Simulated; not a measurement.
# Bands by layer and vacuum level of monolayer T-TiS2, part 3 of 3

Wanted: the bands by layer, the work function or ionisation potential, and valence spectra of monolayer T-TiS2.

DFT, PBEsol, plane-wave PAW, default files, scalar-relativistic.

So far, gap on the k-mesh (eV): step 3 (relaxing the atoms) 0.0578; step 4 (bands by layer) 0.0696.

### 5. Other settings: magnetization = {"spin_polarized": true}

This step: DFT, PBEsol, plane-wave PAW, default files, scalar-relativistic; changed: magnetization = {"spin_polarized": true}.

Some settings are changed to see whether the read-outs move.

Contents of input.yaml:

```yaml
crystal:
  lattice:
    - [3.4120000002, 0.0, 0.0]
    - [-1.7060000001, 2.9548786779, 0.0]
    - [0.0, 0.0, 17.8475]
  atoms:
    - { symbol: S, position: [0.3333333333, 0.6666666667, 0.5779361553], spin: 0.2 }
    - { symbol: Ti, position: [0.0, 0.0, 0.5], spin: 0.2 }
    - { symbol: S, position: [0.6666666667, 0.3333333333, 0.4220638447], spin: 0.2 }
kpoints:
  mp_grid: { grid: [12, 12, 1] }
scf:
  occupations: { method: fermi_dirac, width: 0.02 }
  n_extra_bands: 8
hamiltonian:
  xc: pbesol
  pseudopotentials: { kind: paw }
output:
  forces: true
  write_potential: true
  volumetric_format: []
  dos:
    projected: true
    de: 0.05
    e_range: [-30, 12]
    method: { smearing: { sigma: 0.12, scheme: gaussian } }
magnetization:
  spin_polarized: true
```

Started as:

```
$ dft run input.yaml --threads 4 --pin off --max-ram 10240MiB --backend cpu --events-out ev --progress --plain --runs-dir out
```

Numbers of over 12 decimals in the logs are rounded to 6 here.

Output:

```text
[...]
Crystal: 3 atoms, lattice volume = 179.939 Å³
Basis set: ecut = 420 eV, 3551 PW (Γ), exchange–correlation on 48×48×240 points (8 copies of the dense FFT grid, shifted against one another)
Bands: 20, of which v1, the nominal top of the filled ones, is band 12 counted from 1 (11 counted from 0)
Symmetry: 12 space group operations
[...]
k-points: 19 of 144
[...]
Starting moments: Σ|m| = 0.6 μB on 3 of 3 sites
[...]
SCF iter   1: F=—  HF=-4247.001840 eV  |F-HF|=—  |Δ(HF+E_count)|=         —  Δρ=1.61e-2 (↑1.61e-2 ↓1.41e-2)  dr2=2.13e0  dr2_m=3.46e-2  M=0.004 μB ∫|m|=0.014 μB  β_m=0.30  ethr=3.10e-3  ⟨swp⟩=9.5  Hψ=5303  notcnv=0
[...]
SCF iter   2: F=—  HF=-4247.056325 eV  |F-HF|=—  |Δ(HF+E_count)|=   5.45e-2  Δρ=8.02e-3 (↑8.02e-3 ↓7.27e-3)  dr2=2.97e-1  dr2_m=1.55e-2  M=0.020 μB ∫|m|=0.023 μB  β_m=0.37  ethr=3.10e-3  ⟨swp⟩=2.7  Hψ=1630  notcnv=0  defer=110
[...]
spin=Collinear: LDOS preconditioning applied to the charge; magnetization (m = ρ↑ − ρ↓) channel mixes plain (no charge-response kernel on spin).
SCF iter   3: F=—  HF=-4247.510589 eV  |F-HF|=—  |Δ(HF+E_count)|=   4.54e-1  Δρ=3.96e-3 (↑3.96e-3 ↓3.64e-3)  dr2=5.56e-2  dr2_m=4.50e-3  M=0.012 μB ∫|m|=0.014 μB  β_m=0.61  ethr=1.24e-3  ⟨swp⟩=2.3  Hψ=1189  notcnv=0  defer=110
[...]
SCF iter  10: F=-4247.665606 eV  HF=-4247.665606 eV  |F-HF|=1.62e-10  |Δ(HF+E_count)|=  1.71e-10  Δρ=5.46e-8 (↑5.24e-8 ↓5.46e-8)  dr2=1.13e-11  dr2_m=2.67e-12  M=0.000 μB ∫|m|=0.000 μB  ethr=1.00e-12  ⟨swp⟩=14.4  Hψ=5382  notcnv=0
SCF 1 converged in 10 iterations: F = -4247.665606 eV  dr2 = 1.13e-11
[...]
WARN: the starting moments were not kept: the SCF closed with an absolute magnetisation of 3.3e-6 μB, where they sum to 0.6 μB in size (3 sites). That is at most 0.1 of that sum. Measured as dr2_m measures the in/out step, that magnetisation stands 1.7e-12 eV from none, at or under the dr2_threshold of 1.0e-7 eV: it is no larger than a step whose dr2_m would equal this threshold. The system may hold no moment; this S [...]
SCF converged after 10 iterations
Magnetization: 0.0000 μB (12.0000 up, 12.0000 down)
Absolute magnetization: 0.0000 μB (∫|ρ↑−ρ↓|, with the PAW one-centre terms)
[...]
Per-site moments (μB) at R_I (Å): [(-6.595174748308501e-7, 0.994747), (1.139932264161967e-6, 0.994747), (-6.595174748935931e-7, 0.994747)]
Free energy (F): -4247.665606 eV
[...]
Internal energy: -4247.664911 eV  (E = F + TS)
E sigma→0 (E₀):  -4247.665259 eV
Entropy (-TS):   -0.000694 eV (-0.231 meV/atom)
Fermi energy:    -1.448742 eV
[...]
--- Forces (eV/Å), atoms counted from 1 ---
  atom   1  S      0.00000000    -0.00000000     0.06165611
  atom   2  Ti     0.00000000     0.00000000     0.00000000
  atom   3  S      0.00000000     0.00000000    -0.06165611
  max |Σ_I F_I| component: 6.94e-18 eV/Å
--- Band table (eV; the first three rows and the last of 38) ---
  k-point 0 ↑: bands = [... 8 lower, -4.3819, -2.8396, -1.4759, -1.4759, -1.0864, -1.0864, -0.3454, 2.2728, ... 4 higher]
  k-point 1 ↑: bands = [... 8 lower, -4.3496, -2.6347, -2.1973, -1.8990, -0.8933, -0.6775, -0.1900, 1.9523, ... 4 higher]
  k-point 2 ↑: bands = [... 8 lower, -4.2715, -3.3263, -2.3959, -2.3746, -0.9443, -0.2432, 0.0769, 1.5019, ... 4 higher]
  k-point 18 ↓: bands = [... 8 lower, -5.5907, -4.1284, -3.8701, -3.8701, -0.4440, 0.1440, 0.1440, 1.8060, ... 4 higher]
```

Run time: 5.7 s. Hardware: 4 threads of Intel Xeon at 2.70GHz, shared host; peak memory 0.58 GiB; 18 s of CPU time.

This step gave:

```yaml
gap_on_the_k_mesh: 0.06960 eV
ionisation_potential_upper_face: 5.793 eV
ionisation_potential_lower_face: 5.793 eV
```

This run's widths, added to any smearing of the DOS itself: Gaussian 0.2 eV, Lorentzian 0.2 eV. Intensity against binding energy, zero at the valence-band maximum; values in % of the maximum within 13 eV:

```csv
binding energy (eV),21.2 eV,60 eV,1486.7 eV,9251.7 eV
-1,0.612,0.590,0.260,0.0791
0,4.69,4.77,1.38,0.353
1,26.9,24.0,12.6,2.90
2,35.9,33.2,16.3,4.43
3,78.9,78.5,25.7,6.47
4,52.5,50.0,23.7,7.69
5,16.0,15.4,6.99,2.59
6,1.23,1.22,0.584,0.239
7,0.500,0.533,0.306,0.165
8,0.288,0.357,0.274,0.193
9,0.191,0.321,0.350,0.298
10,0.136,0.435,0.654,0.618
11,-,1.30,2.39,2.37
12,-,52.2,99.1,99.1
13,-,6.31,15.1,15.7
14,-,0.672,1.45,1.48
15,-,0.228,0.412,0.406
```

Maxima picked by a test of local sharpness, so broad peaks and shoulders can be missing; peaks within 0.45 eV of a curve's cut are left out. Valence peaks, by row:

```csv
photon energy (eV),binding energy (eV),height (% of the maximum within 13 eV),main shell,its share (%)
21.2,4.123,59.5,S 3p,62.65
21.2,2.823,100,Ti 3d,56.49
21.2,1.823,42.45,S 3p,70.72
60,12.02,52.6,S 3s,71.76
60,4.123,56.42,S 3p,53.62
60,2.823,100,Ti 3d,63.94
60,1.823,38.94,S 3p,62.56
1487,12.02,100,S 3s,98.06
1487,4.123,26.44,S 3p,80.78
1487,2.823,31.61,S 3p,78.74
1487,1.823,19.73,S 3p,87.2
9252,12.02,100,S 3s,99.14
9252,4.123,8.191,S 3p,55.75
9252,2.823,7.785,S 3p,68.37
9252,1.823,5.274,S 3p,69.74
```

Spectra as before, but with a recipe of its own (widths, and in some runs the light), which changes peak heights and what is resolved: Gaussian 0.2 eV, Lorentzian 0.2 eV plus 0 times the binding energy, unpolarised light, analyser at 45°, emission 75° from the normal, Fermi edge at 300 K; some photon energies differ too.

Side by side:

```csv
quantity,this run,base run,difference
"ionisation potential, upper face (eV)",5.7925,5.7924,1.0e-4
upper vacuum level less the lowest empty level (Kohn–Sham affinity) (eV),5.7229,5.7228,1.0e-4
gap on the k-mesh (eV),0.069605,0.069634,-2.9e-5
```

The ionisation potential, upper vacuum level less the lowest empty level (Kohn–Sham affinity) and gap on the k-mesh move by 0.00 eV at most against the base run, and the converged energy is the same to the last digits.

### 6. Results

- ionisation potential: 5.79 eV
- electron affinity (Kohn–Sham): 5.72 eV

**Reading.** The valence top of monolayer T-TiS2 lies 5.79 eV below the vacuum and the lowest empty level 5.72 eV. The gap on the path is indirect, from Γ to M. At 21.2 eV the valence spectrum has its highest listed peaks within 10.5 eV at 1.8 eV (S 3p), 2.8 eV (S 3p) and 4.1 eV (S 3p). At 1486.7 eV the valence spectrum has its highest listed peaks within 13 eV at 1.8 eV (S 3p), 2.8 eV (S 3p), 4.1 eV (S 3p) and 12.1 eV (S 3s). The shell named is the one with most of the intensity, cross sections included, not always the one with most states there. In the main run, from 1486.7 eV towards hard X-rays the S 3s share grows by 28 points, as its cross section falls more slowly with photon energy than those of the shells it gains on. The in-plane lattice is the parent's, not this functional's own, and band edges are sensitive to such strain. The affinity uses the Kohn–Sham gap, which is too small, so the true affinity is lower and the true ionisation potential usually higher.

[Logs are printed without paths, hosts, clocks, repeated set-up lines and the standing remarks that a program may print on its own settings, such as how far it seeks lower states.]

[Hosts, paths, dates, database ids (printed as entryN), source tags and the programs' standing remarks are cut or masked in the printed files.]

[Maps of the electrostatic potential energy from the program leave out the sawtooth potential of an applied field or a dipole correction, so their vacuum need not be flat; work functions include it.]
